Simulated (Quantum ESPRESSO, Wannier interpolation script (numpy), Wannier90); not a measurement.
# Strain and the Hall conductivities of FePt, part 2 of 2

How sensitive is the Hall response of FePt to the lattice?

Quantum ESPRESSO and Wannier90; PBE, plane waves, spinors with spin–orbit coupling; Wannier interpolation.

So far. Step 6 (Sums over the zone): On the meshes from coarse to fine the spin Hall component z:xy at 300 K reads 352, 348 and 344 (hbar/e) S/cm. The last step changes it by about 1 %, so at the Fermi energy the sum has settled for this model. Step 7 (The state with spin–orbit coupling, Quantum ESPRESSO): The run ends ferromagnetic, in the typed pattern.

## 8. Wannier90

Level of this step: PBE plane-wave DFT on spinors with spin-orbit coupling, PseudoDojo norm-conserving fully relativistic potentials; Wannier functions (Wannier90).

Wannier90 is run for this member, with no localisation steps.

File w.win:

```
num_wann = 36
num_bands = 74
exclude_bands = 1-16
dis_win_max = 66.18
dis_froz_max = 23.83
dis_num_iter = 40
dis_conv_tol = 1e-7
dis_mix_ratio = 0.8
num_iter = 0
conv_tol = 1e-6
conv_window = 4
num_print_cycles = 50
guiding_centres = true
spinors = true
spn_formatted = true
write_u_matrices = true
begin projections
f=0.000000,0.000000,0.000000:s;p;d
f=0.500000,0.500000,0.500000:s;p;d
end projections
begin unit_cell_cart
ang
 2.77966055 0.00000000 0.00000000
 0.00000000 2.77966055 0.00000000
 0.00000000 0.00000000 3.57120000
end unit_cell_cart
begin atoms_frac
Fe 0.00000000 0.00000000 0.00000000
Pt 0.50000000 0.50000000 0.50000000
end atoms_frac
mp_grid = 5 5 4
begin kpoints
 0.0000000000 0.0000000000 0.0000000000
 0.0000000000 0.0000000000 0.2500000000
 0.0000000000 0.0000000000 0.5000000000
 ... (the rest of the uniform mesh)
end kpoints
```

Command:

```bash
> OMP_NUM_THREADS=1 mpirun -n 8 wannier90.x w > wannier90.out
```

The log of the run:

```text
[excerpt: banners, tables of k-points and intermediate centres left out]
                                    SYSTEM
                                    ------
                              Lattice Vectors (Ang)
                    a_1     2.779661   0.000000   0.000000
                    a_2     0.000000   2.779661   0.000000
                    a_3     0.000000   0.000000   3.571200
                   Unit Cell Volume:      27.59292  (Ang^3)
                        Reciprocal-Space Vectors (Ang^-1)
                    b_1     2.260415   0.000000   0.000000
[...]
 All done: wannier90 exiting
```

Wannier90's subspace iteration was stopped at its cap, which is common practice; the check of the interpolation is the first test of the model.

Numbers from this step:

- gauge-invariant spread: 23.87 Å²
- diagonal spread: 2.94e-4 Å²
- off-diagonal spread: 18.36 Å²
- total spread: 42.23 Å²

Interpolated by postw90 (geninterp) along a path through the zone, the model misses the run's bands near the Fermi energy by 18 meV r.m.s. (128 meV at most).

## 9. Berry-phase sums

The same sums are made on Wannier90's model.

File berry.in:

```
seed = w
model = wannier90
reduce_mesh = true
fermi_energy = 20.83097
temperature = 300
threads = 8
electrons = 18
moments = -0.000 0.000 3.038  -0.000 0.000 0.418
meshes = 35 35 28  75 75 60  110 110 88
outer_window = 10.87 66.18
frozen_window = 10.87 23.83
broadening = 0.1
plane = -0.0 -0.5 -0.5  0 1 0  0 0 1
plane_points = 61
node_window = 0.2
node_mesh = 14
```

Command:

```bash
> python berry.py berry.in
```

The log of the run:

```text
Wannier interpolation of Berry-phase quantities

 bands 74, functions 36, k-points 100 (5 5 4), neighbours 6
 states in the outer window: 68 to 73; frozen: 20 to 24
 subspace: Omega_I = 23.8684 A^2 [...]; least singular value of the projections 1.58e-01; [...]; share on the trial orbitals 0.9885
 total spread 42.2337 A^2
   n      centre (A)                     spread (A^2)
   1    0.0000    0.0000    0.0000     1.5442
   2    0.0000    0.0000    0.0000     1.6025
   3    0.0000    0.0000    0.0000     1.6182
   4    0.0000    0.0000    0.0000     1.6731
   5    0.0000    0.0000    0.0000     1.5469
   6    0.0000    0.0000    0.0000     1.6073
[...]
sums are averaged over 16 operations of the point group (8 with time reversal)
 Fermi level of the model for 18 electrons at 300 K: 20.8341 eV (+3 meV from the typed one)
 model ready after 18 s

 anomalous Hall conductivity at the Fermi level (S/cm)
   mesh            T = 0: yz          zx          xy    |  T: yz          zx          xy       seconds   points summed
   35   35   28          0.0         0.0      -818.6  |         0.0         0.0      -919.8      28.3     34300
   75   75   60          0.0         0.0      -923.9  |         0.0         0.0      -946.0      24.0     28800
  110  110   88          0.0         0.0      -913.6  |         0.0         0.0      -953.8      76.3     93600
 mesh 35 35 28: spin Hall z:xy x:yz y:zx     354.0     788.1     320.1; orbital    1737.0    1000.7    1079.3; Nernst   0.000   0.000  -0.797
 mesh 75 75 60: spin Hall z:xy x:yz y:zx     355.8     753.7     318.8; orbital    1747.7    1008.8    1079.4; Nernst   0.000   0.000  -1.165
 mesh 110 110 88: spin Hall z:xy x:yz y:zx     358.9     759.4     315.8; orbital    1745.8    1001.8    1080.1; Nernst   0.000   0.000  -1.107
 largest part removed by the averaging on the shifted mesh 35 35 28 (noise of model and mesh): ahc 10, shc 35, ohc 9

 at the Fermi level, T = 300 K: states below 18.000, density of states 1.464 /eV a cell
 anomalous Nernst conductivity yz zx xy (A/(m K)):     0.000     0.000    -1.107
 plasma energies xx yy zz (eV):    6.068    6.068    5.565
 spin moment of the model (muB):    0.000    0.000    3.424
 orbital moment about the atoms (muB):   0.0000   0.0000   0.1545
 spin Hall conductivity ((hbar/e) S/cm); rows current, columns field
   x         0.0        0.0        0.0
             0.0        0.0      759.4
             0.0     -315.8        0.0
   y         0.0        0.0     -759.4
             0.0        0.0        0.0
           315.8        0.0        0.0
   z         0.0      358.9        0.0
          -358.9        0.0        0.0
             0.0        0.0        0.0
 orbital (atom-centred) Hall conductivity ((hbar/e) S/cm); rows current, columns field
   x         0.0        0.0        0.0
             0.0        0.0     1001.8
             0.0    -1080.1        0.0
   y         0.0        0.0    -1001.8
             0.0        0.0        0.0
          1080.1        0.0        0.0
   z         0.0     1745.8        0.0
         -1745.8        0.0        0.0
             0.0        0.0        0.0
[...]
curvature map on 61 x 61 points: largest |Omega| x y z (A^2)        0.0      269.8     1198.4

 touching points of neighbouring bands within 0.2 eV: 21 found (13 s; the search isn't exhaustive)
    k (fractional)              lower band  E-EF (eV)  Chern number
   0.1410   0.2326   0.0000       18      -0.159 line or unresolved
   0.2326   0.1410   0.0000       18      -0.159 line or unresolved
  -0.1282  -0.2593   0.0000       18      -0.199 line or unresolved
  -0.2593  -0.1282   0.0000       18      -0.199 line or unresolved
   0.1347  -0.2744   0.0000       18      -0.187 line or unresolved
  -0.2744   0.1347   0.0000       18      -0.187 line or unresolved
   0.1653  -0.4997   0.0000       17       0.072 line or unresolved
  -0.4997   0.1653   0.0000       17       0.072 line or unresolved
  -0.1624  -0.2048   0.0000       18      -0.124 line or unresolved
   0.0553   0.4564   0.4285       18      -0.154 line or unresolved
   0.4564   0.0553   0.4285       18      -0.154 line or unresolved
   0.4564  -0.0553   0.4285       18      -0.154 line or unresolved
  -0.0553   0.4564   0.4285       18      -0.154 line or unresolved
   0.0553  -0.4564   0.4285       18      -0.154 line or unresolved
  -0.4564   0.0553   0.4285       18      -0.154 line or unresolved
   0.0553  -0.4564  -0.4285       18      -0.154 line or unresolved
  -0.4564   0.0553  -0.4285       18      -0.154 line or unresolved
  -0.4564  -0.0553  -0.4285       18      -0.154 line or unresolved
  -0.0553  -0.4564  -0.4285       18      -0.154 line or unresolved
  -0.5000  -0.5000  -0.1195       14       0.022 line or unresolved
   0.5000  -0.5000   0.3146       16       0.083 line or unresolved

 done after 170 s
```

Run time: 2.8 min. Hardware: 8 threads; peak memory 0.47 GiB; 19 min of CPU time.

The model follows the run's bands within 1.5 eV of the Fermi energy to 18 meV r.m.s. and 128 meV at worst, inside the 50 and 400 meV that were set as limits.

On the meshes from coarse to fine the Hall conductivity along the spin axis at 300 K reads -920, -946 and -954 S/cm. The last step changes it by under 1 %, so at the Fermi energy the sum has settled for this model.

On the meshes from coarse to fine the spin Hall component z:xy at 300 K reads 354, 356 and 359 (hbar/e) S/cm. The last step changes it by under 1 %, so at the Fermi energy the sum has settled for this model.

## 10. The other members

The remaining members follow the same steps, on meshes that follow the cell. Their meshes and the values on the three meshes of the zone sum are listed; a run whose values don't stand shows the reason.

| run | SCF mesh | Wannier mesh | finest sum | net moment (μB) | Hall value where the run is magnetic, else spin Hall, on the three meshes |
| --- | --- | --- | --- | --- | --- |
| axial strain -0.020 | 8×8×6 | 5×5×4 | 110×110×88 | 3.39 | -896, -880, -891 |
| axial strain +0.020 | 8×8×6 | 5×5×4 | 110×110×88 | 3.32 | -912, -842, -824 |
| axial strain +0.040 | 8×8×6 | 5×5×4 | 110×110×88 | 3.29 | -913, -917, -917 |

## 11. Trends

| run | Hall conductivity along the spin axis (S/cm) | spin Hall conductivity ((hbar/e) S/cm) | miss along the path near the Fermi energy, r.m.s. (eV) |
| --- | --- | --- | --- |
| unstrained | -825 | 344 | 0.0183 |
| axial strain -0.040 | -954 | 359 | 0.0177 |
| axial strain -0.020 | -891 | 343 | 0.0172 |
| axial strain +0.020 | -824 | 347 | 0.0185 |
| axial strain +0.040 | -917 | 363 | 0.017 |

The runs together. The anomalous Hall conductivity by shift of the Fermi energy, zero at the neutral filling:

| shift of the Fermi energy (eV) | unstrained (S/cm) | axial strain -0.040 (S/cm) | axial strain -0.020 (S/cm) | axial strain +0.020 (S/cm) | axial strain +0.040 (S/cm) |
| --- | --- | --- | --- | --- | --- |
| -1.50 | -1232 | -1212 | -1214 | -1251 | -1302 |
| -1.35 | -1530 | -1470 | -1448 | -1543 | -1782 |
| -1.20 | -1445 | -1831 | -1481 | -1717 | -1911 |
| -1.05 | -1548 | -1875 | -1901 | -1253 | -1265 |
| -0.90 | -1553 | -1452 | -1573 | -1699 | -1954 |
| -0.75 | -2135 | -879 | -1386 | -2683 | -2972 |
| -0.60 | -2157 | -996 | -1585 | -2608 | -2846 |
| -0.45 | -1419 | -682 | -918 | -1618 | -1496 |
| -0.30 | -1140 | -913 | -908 | -1356 | -1372 |
| -0.15 | -984 | -1117 | -1037 | -1010 | -1180 |
| 0.00 | -825 | -954 | -891 | -824 | -917 |
| 0.15 | -717 | -758 | -751 | -700 | -736 |
| 0.30 | -560 | -513 | -617 | -534 | -574 |
| 0.45 | -86.7 | -96.6 | -116 | -153 | -356 |
| 0.60 | 102 | 146 | 142 | 180 | 147 |
| 0.75 | -52.1 | -256 | -194 | -50.6 | -39.2 |
| 0.90 | -281 | 1053 | 153 | -200 | -157 |
| 1.05 | 550 | 1431 | 1041 | 210 | -8.8 |
| 1.20 | 1109 | 1056 | 1177 | 907 | 685 |
| 1.35 | 1122 | 759 | 1057 | 1092 | 1137 |
| 1.50 | 824 | 551 | 653 | 880 | 896 |

## 12. A law for the trend

If no state crosses the Fermi energy abruptly, the value should move smoothly with the strain ε, and a parabola σ = c0 + c1 ε + c2 ε² should hold the slope and its change. Runs flagged as in doubt, or whose last mesh step exceeds 10 %, are not used. The run “axial strain +0.020” is left out of the fit.

| ε | computed (S/cm) | fit | residual |
| --- | --- | --- | --- |
| -0.040 | -954 | -960 | 6 |
| -0.020 | -891 | -874 | -17 |
| 0.000 | -825 | -838 | 13 |
| 0.040 | -917 | -915 | -2 |

Least squares gives c0 = -837.7, c1 = 568.4 and c2 = -62440 S/cm, with an r.m.s. residual of 11. At ε = 0.020 the fit gives (-837.7) + (568.4) × (0.020) + (-62440) × (0.020)² = -851, and the run left out has -824.

## 13. What came out

| Property | Result |
| --- | --- |
| Hall conductivity along the spin axis, unstrained | -825 S/cm |
| Hall conductivity along the spin axis, axial strain -0.040 | -954 S/cm |
| Hall conductivity along the spin axis, axial strain -0.020 | -891 S/cm |
| Hall conductivity along the spin axis, axial strain +0.020 | -824 S/cm |
| Hall conductivity along the spin axis, axial strain +0.040 | -917 S/cm |

What this shows: The Hall conductivity along the spin axis spans 14 % of its largest size. Atoms moved with the cell and were not relaxed. The residuals aren't small against the spread, which can be noise of the meshes and models or real steps; the runs don't tell which. The fit misses the run left out by 27 S/cm, against a spread of 130 over the series. All runs share the errors of the recipe, which such a test can't show. The net moments of the self-consistent runs, an atom, are 1.68 μB (unstrained), 1.70 μB (axial strain -0.040), 1.70 μB (axial strain -0.020), 1.66 μB (axial strain +0.020) and 1.65 μB (axial strain +0.040). The last mesh step of the sums reaches 18 S/cm, and differences under that aren't resolved. Axial strain changes the main axis by the stated share at fixed volume. Only the intrinsic part is computed; wherever there are carriers, scattering adds side-jump and skew parts of either sign. The typed magnetic state was kept.

[Logs and program files are shortened in this print: banners, set-up blocks, solver, clock and traceback lines can be left out without a mark of their own.]

[Logs are printed without paths, hosts, clocks, repeated set-up lines and the standing remarks that a program may print on its own settings, such as how far it seeks lower states.]

[Hosts, paths, dates, database ids (printed as entryN), source tags and the programs' standing remarks are cut or masked in the printed files.]

[Where a cell is said to come from a database of computed structures, the database is the Materials Project.]

[Lattice constants of own cells that a recipe calls measured were typed without a cited source.]

[This study's Quantum ESPRESSO runs used version 7.5.]
